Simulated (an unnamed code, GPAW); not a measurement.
**Te2Mo (model structure): second-harmonic generation and kin**

Wanted: χ(2) of Te2Mo (model structure) below and across the gap. The structure is a model built here, which may or may not match a known phase. The cell is first relaxed with the unnamed code.

Program: GPAW 26.7.0. Level of theory: DFT, PBE, plane-wave PAW (GPAW data sets), scalar-relativistic, independent-particle second-harmonic generation. Results are calculated unless marked as measured.

This is a report of a sequence of runs, with most program output left out.

### 1. The starting structure

The cell holds 3 atoms: 2 Te and 1 Mo. Its edges and angles: a = 3.594 Å, b = 3.594 Å, c = 30.959 Å, α = 90.0°, β = 90.0°, γ = 120.0°. All Se replaced by Te in a single layer of MoSe2. Vacuum lies along c. The height across the vacuum is the one that the program set for its solve, not the one typed.

### 2. Relaxation

Spectra hang on bond lengths, so the cell is first brought to its minimum.

This step: DFT, PBE, plane-wave PAW, default files, scalar-relativistic, relaxation (unnamed code).

Contents of input.yaml:

```yaml
crystal:
  lattice:
    - [3.5941655863, -2.9e-09, 0.0]
    - [-1.7970827907, 3.1126387046, 0.0]
    - [0.0, 0.0, 19.30763106]
  atoms:
    - { symbol: Te, position: [0.3333333333, 0.6666666667, 0.59274755] }
    - { symbol: Te, position: [0.3333333333, 0.6666666667, 0.40734783] }
    - { symbol: Mo, position: [0.0, 0.0, 0.50004769] }
  periodic: [true, true, false]
kpoints:
  mp_grid: { grid: [7, 7, 1] }
scf:
  occupations: { method: fermi_dirac, width: 0.05 }
hamiltonian:
  xc: pbe
output:
  forces: true
  stress: true
relax:
  f_tol: 0.02
  max_steps: 50
  cell: {}
```

Command:

```bash
dft run input.yaml --threads 1 --pin off --max-ram 4096MiB --backend cpu --events-out ev --progress --plain --runs-dir out
```

It took 30 s on 1 thread of Arm Neoverse V1, shared host; peak memory 0.47 GiB.

With the open boundary the program solves in a cell lengthened to 31.0 Å along the normal; volumes below are of that cell.

The steps of the relaxation:

```
step  energy less that of the first step (eV)  largest force component (eV/Å)  volume (Å³)
   1                                   0.0000                          0.0505       346.35
   2                                  -0.0040                          0.2303       336.80
   3                                  -0.0087                          0.0131       338.65
   4                                  -0.0087                          0.0003       338.82
  5*                                  -0.0084                          0.0003       338.82
```

Relaxation steps marked * repeat the geometry before them on a plane-wave basis chosen anew for their cell, so energy and pressure can jump there.

The run keeps the 12 symmetry operations that it works with, so distortions that break them were not tested.

```
cell as run  before  after  change
      a (Å)   3.594  3.555  -1.1 %
      b (Å)   3.594  3.555  -1.1 %
```

The atoms that moved most (Å, along periodic axes as changes of fractional coordinates times the final cell, across vacuum about the mean position):

```
atom     dx     dy      dz  length
 Te2  0.000  0.000  -0.018   0.018
 Te1  0.000  0.000   0.018   0.018
```

Final coordinates:

```cif
data_structure
_symmetry_space_group_name_H-M 'P 1'
_symmetry_Int_Tables_number 1
_cell_length_a 3.5548
_cell_length_b 3.5548
_cell_length_c 30.9593
_cell_angle_alpha 90.000
_cell_angle_beta 90.000
_cell_angle_gamma 120.000
_cell_volume 338.82
loop_
_atom_site_label
_atom_site_type_symbol
_atom_site_fract_x
_atom_site_fract_y
_atom_site_fract_z
_atom_site_occupancy
Te1 Te 0.33333 0.66667 0.37025 1
Te2 Te 0.33333 0.66667 0.25346 1
Mo3 Mo 0.00000 0.00000 0.31185 1
```

The relaxation ends with a largest force component of 3.3e-4 eV/Å.

### 3. Ground state

The self-consistent density comes first; it also tells whether there is a gap, which decides the occupations and the need for a Drude term.

This step: DFT, PBE, plane-wave PAW (GPAW data sets), scalar-relativistic, ground state (GPAW 26.7.0).

The cell differs from the one that the last finished run ended in (c 30.959 → 19.308 Å).

Contents of gs.py:

```python
from ase import Atoms
from ase.dft.bandgap import bandgap
from gpaw import GPAW, PW, FermiDirac

atoms = Atoms(['Te', 'Te', 'Mo'],
              cell=[[3.554848170529, -0.000000002814, 0.000000000000],
                    [-1.777424082827, 3.078588823682, 0.000000000000],
                    [0.000000000000, 0.000000000000, 19.307631060000]],
              scaled_positions=[[0.333333333333, 0.666666666667, 0.593638930200],
                                [0.333333333333, 0.666666666667, 0.406361069800],
                                [0.000000000000, 0.000000000000, 0.500000000000]],
              pbc=[True, True, False])
atoms.calc = GPAW(mode=PW(500), xc='PBE', kpts={'size': (7, 7, 1), 'gamma': True},
                  occupations=FermiDirac(0.05), maxiter=150, txt='gs.txt')
print('energy (eV)', atoms.get_potential_energy())
print('Fermi level (eV)', atoms.calc.get_fermi_level())
print('valence electrons', atoms.calc.get_number_of_electrons())
print('gap (eV)', bandgap(atoms.calc, output=None)[0])
print('direct gap (eV)', bandgap(atoms.calc, direct=True, output=None)[0])
atoms.calc.write('gs.gpw')
```

Command:

```bash
OMP_NUM_THREADS=1 python gs.py
```

This step gave:

```
energy                 : -18.52 eV
Fermi energy           : 0.2182 eV
gap on the k-mesh      : 1.378 eV
direct gap on the mesh : 1.378 eV
electrons              : 26
```

There is a gap, 1.38 eV on this mesh (points off the mesh can give less).

### 4. Momentum matrix elements

Second-order sums need momentum matrix elements between all pairs of bands on a mesh that isn't folded by the point group.

This step: DFT, PBE, plane-wave PAW (GPAW data sets), scalar-relativistic, bands at fixed density, momentum matrix elements (GPAW 26.7.0).

Contents of nlo.py:

```python
from ase.dft.bandgap import bandgap
from gpaw import GPAW, FermiDirac
from gpaw.nlopt.matrixel import make_nlodata

calc = GPAW('gs.gpw').fixed_density(kpts={'size': (16, 16, 1), 'gamma': True}, nbands=35, convergence={'bands': 29},
                                    occupations=FermiDirac(0.001), symmetry={'point_group': False, 'time_reversal': True}, txt='nlo.txt')
print('gap (eV)', bandgap(calc, output=None)[0])
print('direct gap (eV)', bandgap(calc, direct=True, output=None)[0])
print('top band over the Fermi level (eV)', min(calc.get_eigenvalues(kpt=k)[28] for k in range(len(calc.get_ibz_k_points()))) - calc.get_fermi_level())
calc.write('nlo.gpw', mode='all')
make_nlodata('nlo.gpw', ni=1, nf=29).write('mml.npz')
```

Command:

```bash
OMP_NUM_THREADS=1 python nlo.py
```

Numbers from this step:

```
direct gap on the mesh : 1.135 eV
```

### 5. Second-harmonic generation

χ(2) couples two photons to one and vanishes in a crystal with a centre of inversion.

This step: DFT, PBE, plane-wave PAW (GPAW data sets), scalar-relativistic, independent-particle second-harmonic generation (GPAW 26.7.0).

Contents of shg.py:

```python
import numpy as np
from gpaw.mpi import world
from gpaw.nlopt.basic import NLOData
from gpaw.nlopt.shg import get_shg

nlodata = NLOData.load('mml.npz', comm=world)
w = np.linspace(0.05, 6, 121)
for pol in ['xxy', 'xxz', 'zxx']:
    x = get_shg(nlodata, freqs=w, eta=0.05, pol=pol, eshift=0, gauge='lg', out_name=f'shg_{pol}.npy')
    np.savetxt(f'shg_{pol}.txt', np.c_[w, x[1].real * 1e12, x[1].imag * 1e12], fmt='%.5g', header='eV, Re and Im chi(2) in pm/V')
```

Command:

```bash
OMP_NUM_THREADS=1 python shg.py
```

Read-outs, printed or worked out from the files:

```
largest chi(2) component at low energy : 267.7 nm pm/V
largest chi(2) at a resonance          : 1170 nm pm/V
```

Sum at mesh points, not converged in k. Table of |χ(2)(−2ω;ω,ω)| by pump photon energy; values in nm pm/V:

```
pump photon energy (eV)   xxy      xxz     zxx
                    0.2   301   3.4e-4  9.1e-5
                    0.4   484   5.7e-4  1.0e-4
                    0.6   946  0.00138  1.2e-4
                    0.8   662   3.4e-4  1.5e-4
                    1.0   912   6.7e-5  3.9e-4
                    1.2   809   9.1e-5  5.2e-4
                    1.4   655   1.8e-4  1.6e-4
                    1.6   486   3.8e-5  8.4e-5
                    1.8   567   9.9e-5  7.7e-5
                    2.0   774   1.2e-4  1.5e-4
                    2.2   795   2.5e-5  9.2e-5
                    2.4   640   2.8e-5  1.3e-4
                    2.6   281   3.5e-5  2.4e-5
                    2.8   409   4.5e-5  1.0e-4
                    3.0   211   2.3e-5  6.4e-5
                    3.2  47.2   1.4e-5  2.6e-5
                    3.4   136   1.5e-5  2.4e-5
                    3.6   145   4.2e-5  6.2e-5
                    3.8   192   7.6e-6  3.3e-5
                    4.0   146   1.2e-5  7.5e-5
                    4.2   131   5.5e-6  1.8e-5
                    4.4   127   1.0e-5  3.2e-5
                    4.6   243   4.7e-5  3.2e-5
                    4.8   119   3.0e-6  5.1e-5
                    5.0  65.2   2.0e-5  5.6e-5
                    5.2  85.9   1.4e-5  4.6e-5
                    5.4  42.1   2.2e-5  8.7e-5
                    5.6  24.7   2.2e-5  2.2e-5
                    5.8  15.3   7.2e-5  2.6e-5
                    6.0  7.09   6.2e-5  4.1e-5
```

### 6. Outcome

```json
{"largest chi(2) component at low energy (second-harmonic generation, xxy)": "268 nm pm/V"}
```

The largest component at low energy is 268 nm pm/V; the highest resonance of the components run reaches 1170 nm pm/V on the program's fine grid, a height that hangs on mesh and broadening. Heights and fine structure depend on the k-mesh and the broadening typed. These are independent-particle sums without local fields or excitons, and a gap that is too small makes χ(2) too large. The scripts print values over the cell's volume; the tables give them times the cell height, 1.93 nm. Spin-orbit coupling is left out although heavy atoms are present. Besides steps told in other documents, this task had 1 run with a known fault of program or setting; those not told in a step above aren't shown.

[Machine, clock and banner lines and Python warnings are left out of the logs.]

[Logs are printed without paths, hosts, clocks, repeated set-up lines and the standing remarks that a program may print on its own settings, such as how far it seeks lower states.]

[Hosts, paths, dates, database ids (printed as entryN), source tags and the programs' standing remarks are cut or masked in the printed files.]
